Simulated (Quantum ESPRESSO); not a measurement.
## Magnetic state of CuSiO3 from several starts

Does CuSiO3 prefer parallel or opposed moments, or none?

Calculated with Quantum ESPRESSO 7.5; PBE with U = 6 eV on Cu d (ortho-atomic projectors); plane waves with GBRV 1.5 PBE potentials, no spin-orbit coupling.

## (1) Set-up

The structure is orthorhombic, space group Pmma (No. 51). Conventional cell: a = 8.958 Å, b = 2.860 Å, c = 4.918 Å, α = 90.00°, β = 90.00°, γ = 90.00°. Nearest to Si lie 4 O at 1.64 to 1.67 Å. Nearest to Cu lie 4 O at 1.93 Å. Nearest to O lie 1 Si at 1.64 Å and 2 Cu at 1.93 Å. O has 2 Si at 1.67 Å nearest. Farther neighbours and most contacts between anions are not listed.

The cell comes from Materials Project 2023-11-01, a database of computed structures, and need not be the stable phase.

## (2) Run 1 (ferro ++)

The signs are those of the starting moments on the seeded atoms, the atoms that are given a moment.

File pw.in:

```
&CONTROL
  calculation = 'scf'
  prefix = 'pwscf'
  outdir = './tmp'
  pseudo_dir = './pseudo'
  disk_io = 'nowf'
/
&SYSTEM
  ibrav = 0
  celldm(1) = 8
  nat = 10
  ntyp = 3
  ecutwfc = 40
  ecutrho = 280
  nbnd = 56
  occupations = 'smearing'
  smearing = 'fd'
  degauss = 0.00367493
  nspin = 2
  starting_magnetization(1) = 0
  starting_magnetization(2) = 0.0526
  starting_magnetization(3) = 0
/
&ELECTRONS
  conv_thr = 2d-08
  electron_maxstep = 150
  mixing_beta = 0.3
/
ATOMIC_SPECIES
Si     28.0850 si_pbe_v1.uspp.F.UPF
Cu     63.5460 cu_pbe_v1.2.uspp.F.UPF
O      15.9990 o_pbe_v1.2.uspp.F.UPF
CELL_PARAMETERS alat
   2.1160536620411    0.0000000000000    0.0000000000000
   0.0000000000000    0.6756368521424    0.0000000000000
   0.0000000000000    0.0000000000000    1.1617648820344
ATOMIC_POSITIONS crystal
Si      0.7500000000    0.5000000000    0.8778590000
Si      0.2500000000    0.5000000000    0.1221410000
Cu      0.5000000000    0.0000000000    0.5000000000
Cu      0.0000000000    0.0000000000    0.5000000000
O       0.5972540000    0.5000000000    0.6956570000
O       0.4027460000    0.5000000000    0.3043430000
O       0.9027460000    0.5000000000    0.6956570000
O       0.0972540000    0.5000000000    0.3043430000
O       0.2500000000    0.0000000000    0.9452320000
O       0.7500000000    0.0000000000    0.0547680000
K_POINTS automatic
4 8 6 0 0 0
HUBBARD {ortho-atomic}
U Cu-3d 6.0000
```

Started as:

```sh
$ OMP_NUM_THREADS=1 mpirun -n 4 pw.x -nk 4 -in pw.in > pw.out
```

The log of the run:

```text
Program PWSCF v.7.5 starts

     Message from routine setup:
     using ibrav=0 with symmetry is DISCOURAGED, use correct ibrav instead

     K-points division:     npool     =       4
     Subspace diagonalization in iterative solution of the eigenvalue problem:

     G-vector sticks info
     --------------------
     sticks:   dense  smooth     PW     G-vecs:    dense   smooth      PW
     Sum        2047    1161    357                67303    29045    4961

     Using Slab Decomposition

     bravais-lattice index     =            0
     lattice parameter (alat)  =       8.0000  a.u.
     unit-cell volume          =     850.4097 (a.u.)^3
     number of atoms/cell      =           10
     number of atomic types    =            3
     number of electrons       =        82.00
     number of Kohn-Sham states=           56
     kinetic-energy cutoff     =      40.0000  Ry
     charge density cutoff     =     280.0000  Ry
     scf convergence threshold =      2.0E-08
     mixing beta               =       0.3000
     number of iterations used =            8  plain     mixing
     Exchange-correlation= SLA  PW   PBE  PBE
                           (   1   4   3   4   0   0   0)
     Hubbard projectors: ortho-atomic
     Hubbard parameters of DFT+U (Dudarev formulation) in eV:
     U(Cu-3d) =  6.0000

     Internal variables: lda_plus_u =T, lda_plus_u_kind = 0

     Internal variables: orbital_resolved =F, hub_pot_fix =F, apply_U = F

     celldm(1)=   8.000000  celldm(2)=   0.000000  celldm(3)=   0.000000
     celldm(4)=   0.000000  celldm(5)=   0.000000  celldm(6)=   0.000000

     crystal axes: (cart. coord. in units of alat)
               a(1) = (   2.116054   0.000000   0.000000 )
               a(2) = (   0.000000   0.675637   0.000000 )
               a(3) = (   0.000000   0.000000   1.161765 )

     reciprocal axes: (cart. coord. in units 2 pi/alat)
               b(1) = (  0.472578  0.000000  0.000000 )
               b(2) = (  0.000000  1.480085  0.000000 )
               b(3) = (  0.000000  0.000000  0.860759 )

     PseudoPot. # 1 for Si read from file:
     si_pbe_v1.uspp.F.UPF
     Pseudo is Ultrasoft + core correction, Zval =  4.0
     Generated by new atomic code, or converted to UPF format
     Using radial grid of  899 points,  6 beta functions with:
                l(1) =   0
                l(2) =   0
                l(3) =   1
                l(4) =   1
                l(5) =   2
                l(6) =   2
     Q(r) pseudized with  8 coefficients,  rinner =    0.900   0.900   0.900
                                                       0.900   0.900

     PseudoPot. # 2 for Cu read from file:
     cu_pbe_v1.2.uspp.F.UPF
     Pseudo is Ultrasoft + core correction, Zval = 19.0
     Generated by new atomic code, or converted to UPF format
     Using radial grid of  867 points,  6 beta functions with:
                l(1) =   0
                l(2) =   0
                l(3) =   1
                l(4) =   1
                l(5) =   2
                l(6) =   2
     Q(r) pseudized with  8 coefficients,  rinner =    1.150   1.150   1.150
                                                       1.150   1.150

     PseudoPot. # 3 for O  read from file:
     o_pbe_v1.2.uspp.F.UPF
     Pseudo is Ultrasoft + core correction, Zval =  6.0
     Generated by new atomic code, or converted to UPF format
     Using radial grid of  737 points,  5 beta functions with:
                l(1) =   0
                l(2) =   0
                l(3) =   1
                l(4) =   1
                l(5) =   2
     Q(r) pseudized with  8 coefficients,  rinner =    0.900   0.900   0.900
                                                       0.900   0.900

     atomic species   valence    mass     pseudopotential
     Si                4.00    28.08500     Si( 1.00)
     Cu               19.00    63.54600     Cu( 1.00)
     O                 6.00    15.99900     O ( 1.00)

     Starting magnetic structure
     atomic species   magnetization
     Si              0.000
     Cu              0.053
     O               0.000

      8 Sym. Ops., with inversion, found ( 4 have fractional translation)

   Cartesian axes

     site n.     atom                  positions (alat units)
         1        Si     tau(   1) = (   1.5870402   0.3378184   1.0198658  )
         2        Si     tau(   2) = (   0.5290134   0.3378184   0.1418991  )
         3        Cu     tau(   3) = (   1.0580268   0.0000000   0.5808824  )
         4        Cu     tau(   4) = (   0.0000000   0.0000000   0.5808824  )
         5        O      tau(   5) = (   1.2638215   0.3378184   0.8081899  )
         6        O      tau(   6) = (   0.8522321   0.3378184   0.3535750  )
         7        O      tau(   7) = (   1.9102590   0.3378184   0.8081899  )
         8        O      tau(   8) = (   0.2057947   0.3378184   0.3535750  )
         9        O      tau(   9) = (   0.5290134   0.0000000   1.0981373  )
        10        O      tau(  10) = (   1.5870402   0.0000000   0.0636275  )

     number of k points=    60  Fermi-Dirac smearing, width (Ry)=  0.0037
                       cart. coord. in units 2pi/alat
        k(    1) = (   0.0000000   0.0000000   0.0000000), wk =   0.0052083
        k(    2) = (   0.0000000   0.0000000   0.1434599), wk =   0.0104167
        k(    3) = (   0.0000000   0.0000000   0.2869198), wk =   0.0104167
        k(    4) = (   0.0000000   0.0000000  -0.4303797), wk =   0.0052083
        k(    5) = (   0.0000000   0.1850106   0.0000000), wk =   0.0104167
        [... 55 further k-points ...]

     Dense  grid:    67303 G-vectors     FFT dimensions: (  96,  30,  50)

     Smooth grid:    29045 G-vectors     FFT dimensions: (  72,  24,  40)

     Check: negative core charge=   -0.000002
     Generating pointlists ...
     new r_m :   0.1594 (alat units)  1.2750 (a.u.) for type    1
     new r_m :   0.1882 (alat units)  1.5055 (a.u.) for type    2
     new r_m :   0.1594 (alat units)  1.2750 (a.u.) for type    3

     Initial potential from superposition of free atoms

     starting charge      79.9986, renormalised to      82.0000

     STARTING HUBBARD OCCUPATIONS:

     =================== HUBBARD OCCUPATIONS ===================
     ------------------------ ATOM    3 ------------------------
     Tr[ns(  3)] (up, down, total) =   5.00000  3.00000  8.00000
     Atomic magnetic moment for atom   3 =   2.00000
     [... lines left out ...]
     ------------------------ ATOM    4 ------------------------
     Tr[ns(  4)] (up, down, total) =   5.00000  3.00000  8.00000
     Atomic magnetic moment for atom   4 =   2.00000
     [... lines left out ...]
     Number of occupied Hubbard levels =   16.0000

     Atomic wfc used for Hubbard projectors are orthogonalized

     Starting wfcs are   58 randomized atomic wfcs

     Self-consistent Calculation

     iteration #  1     ecut=    40.00 Ry     beta= 0.30
     Davidson diagonalization with overlap
     ethr =  1.00E-02,  avg # of iterations =  4.6

     =================== HUBBARD OCCUPATIONS ===================
     ------------------------ ATOM    3 ------------------------
     Tr[ns(  3)] (up, down, total) =   4.94841  4.21561  9.16402
     Atomic magnetic moment for atom   3 =   0.73280
     [... lines left out ...]
     ------------------------ ATOM    4 ------------------------
     Tr[ns(  4)] (up, down, total) =   4.94841  4.21561  9.16402
     Atomic magnetic moment for atom   4 =   0.73280
     [... lines left out ...]
     Number of occupied Hubbard levels =   18.3280

     total energy              =   -1020.71736748 Ry
     estimated scf accuracy    <       1.20154579 Ry

     total magnetization       =     2.00 Bohr mag/cell
     absolute magnetization    =     2.18 Bohr mag/cell

     iteration #  2     ecut=    40.00 Ry     beta= 0.30
     Davidson diagonalization with overlap
     ethr =  1.47E-03,  avg # of iterations =  2.3

     total energy              =   -1020.84170637 Ry
     estimated scf accuracy    <       0.15741196 Ry

     total magnetization       =     2.00 Bohr mag/cell
     absolute magnetization    =     2.10 Bohr mag/cell

     iteration #  3     ecut=    40.00 Ry     beta= 0.30
     Davidson diagonalization with overlap
     ethr =  1.92E-04,  avg # of iterations =  5.9

     total energy              =   -1020.85533028 Ry
     estimated scf accuracy    <       0.04413283 Ry

     total magnetization       =     2.00 Bohr mag/cell
     absolute magnetization    =     2.11 Bohr mag/cell

     [... further iterations left out ...]

     iteration # 13     ecut=    40.00 Ry     beta= 0.30
     Davidson diagonalization with overlap
     ethr =  1.57E-10,  avg # of iterations =  2.0

     total energy              =   -1020.86041609 Ry
     estimated scf accuracy    <       0.00000017 Ry

     total magnetization       =     2.00 Bohr mag/cell
     absolute magnetization    =     2.16 Bohr mag/cell

     iteration # 14     ecut=    40.00 Ry     beta= 0.30
     Davidson diagonalization with overlap
     ethr =  1.57E-10,  avg # of iterations =  2.6

     total energy              =   -1020.86041618 Ry
     estimated scf accuracy    <       0.00000004 Ry

     total magnetization       =     2.00 Bohr mag/cell
     absolute magnetization    =     2.16 Bohr mag/cell

     iteration # 15     ecut=    40.00 Ry     beta= 0.30
     Davidson diagonalization with overlap
     ethr =  4.52E-11,  avg # of iterations =  2.8

     total energy              =   -1020.86041621 Ry
     estimated scf accuracy    <       0.00000003 Ry

     total magnetization       =     2.00 Bohr mag/cell
     absolute magnetization    =     2.16 Bohr mag/cell

     iteration # 16     ecut=    40.00 Ry     beta= 0.30
     Davidson diagonalization with overlap
     ethr =  3.62E-11,  avg # of iterations =  2.1

     Magnetic moment per site  (integrated on atomic sphere of radius R)
     atom   1 (R=0.159)  charge=  0.5611  magn=  0.0043
     atom   2 (R=0.159)  charge=  0.5611  magn=  0.0043
     atom   3 (R=0.188)  charge= 16.3521  magn=  0.7480
     atom   4 (R=0.188)  charge= 16.3521  magn=  0.7480
     atom   5 (R=0.159)  charge=  4.5837  magn=  0.0968
     atom   6 (R=0.159)  charge=  4.5837  magn=  0.0968
     atom   7 (R=0.159)  charge=  4.5837  magn=  0.0968
     atom   8 (R=0.159)  charge=  4.5837  magn=  0.0968
     atom   9 (R=0.159)  charge=  4.6102  magn=  0.0129
     atom  10 (R=0.159)  charge=  4.6102  magn=  0.0129

     End of self-consistent calculation

     =================== HUBBARD OCCUPATIONS ===================
     ------------------------ ATOM    3 ------------------------
     Tr[ns(  3)] (up, down, total) =   4.95057  4.21586  9.16643
     Atomic magnetic moment for atom   3 =   0.73472
     [... lines left out ...]
     ------------------------ ATOM    4 ------------------------
     Tr[ns(  4)] (up, down, total) =   4.95057  4.21586  9.16643
     Atomic magnetic moment for atom   4 =   0.73472
     [... lines left out ...]
     Number of occupied Hubbard levels =   18.3329

     Number of k-points >= 100: set verbosity='high' to print the bands.

     the Fermi energy is     6.4364 ev

!    total energy              =   -1020.86041624 Ry
     estimated scf accuracy    <          2.3E-09 Ry
     smearing contrib. (-TS)   =      -0.00000000 Ry
     internal energy E=F+TS    =   -1020.86041624 Ry

     The total energy is F=E-TS. E is the sum of the following terms:
     one-electron contribution =    -932.95765167 Ry
     hartree contribution      =     503.15365726 Ry
     xc contribution           =    -130.72222663 Ry
     ewald contribution        =    -460.46725011 Ry
     Hubbard energy            =       0.13305492 Ry

     total magnetization       =     2.00 Bohr mag/cell
     absolute magnetization    =     2.16 Bohr mag/cell

     convergence has been achieved in  16 iterations

=------------------------------------------------------------------------------=
   JOB DONE.
=------------------------------------------------------------------------------=
```

Elapsed: 1.7 min, on 4 MPI ranks of Intel Xeon 6975P-C (Granite Rapids), shared host; peak memory 1.2 GiB; 6.7 min of CPU time.

Spin moment in the atom's sphere by atom:

| atom | spin moment in the atom's sphere (μB) |
| --- | --- |
| Si1 | 0.004 |
| Si2 | 0.004 |
| Cu3 | 0.748 |
| Cu4 | 0.748 |
| O5 | 0.097 |
| O6 | 0.097 |
| O7 | 0.097 |
| O8 | 0.097 |
| O9 | 0.013 |
| O10 | 0.013 |

Read from the output:

```yaml
smearing_term_ts: 2.24e-10 eV
magnetization: 2 μB
absolute_magnetization: 2.161 μB
final_state: ferromagnetic
```

Spin density in the ac plane at fractional y = 0.500, with atoms of Si and O within 0.2 Å of it.

Ten even steps from '0' (0.00 e/Å³) to '9' (0.22 e/Å³), each cell a mean:
```
0000000000000000000000000
0000000000000000000000000
0000000000000001000000100
0000000000000156000000651
0000000000000165000000571
0000000000000011000000110
0000000000000000000000000
0241000001420000000000000
0492000002940000000000000
0132000002310000000000000
0000000000000000000000000
0000000000000000000000000
0000000000000000000000000
```
Columns run along a (9.0 Å), rows up along c (4.9 Å). Atoms in or near the plane, at fractional coordinates: Si at (0.75, 0.88), Si at (0.25, 0.12), O at (0.60, 0.70), O at (0.40, 0.30), O at (0.90, 0.70), O at (0.10, 0.30).

Valence density in the ac plane at fractional y = 0.500, with atoms of Si and O within 0.2 Å of it. It is the smooth field of the valence electrons, not physical close to the nuclei.

Ten even steps from '0' (0.0 e/Å³) to '9' (6.6 e/Å³), each cell a mean:
```
0000000000000000000000000
0000000000000001101101100
0000000000000145310012541
0000000000000289510015982
0000000000000267310003762
0000000000000012100001210
0000000000000000000000000
0243100013420000000000000
1597200027951000000000000
0486200026840000000000000
0122100012210000000000000
0000001000000000000000000
0000000000000000000000000
```
Columns run along a (9.0 Å), rows up along c (4.9 Å). Atoms in or near the plane, at fractional coordinates: Si at (0.75, 0.88), Si at (0.25, 0.12), O at (0.60, 0.70), O at (0.40, 0.30), O at (0.90, 0.70), O at (0.10, 0.30).

(Part 1 of 2 ends here.)

[Logs and program files are shortened in this print: banners, set-up blocks, solver, clock and traceback lines can be left out without a mark of their own.]

[Logs are printed without paths, hosts, clocks, repeated set-up lines and the standing remarks that a program may print on its own settings, such as how far it seeks lower states.]

[Hosts, paths, dates, database ids (printed as entryN), source tags and the programs' standing remarks are cut or masked in the printed files.]

[Where a cell is said to come from a database of computed structures, the database is the Materials Project.]
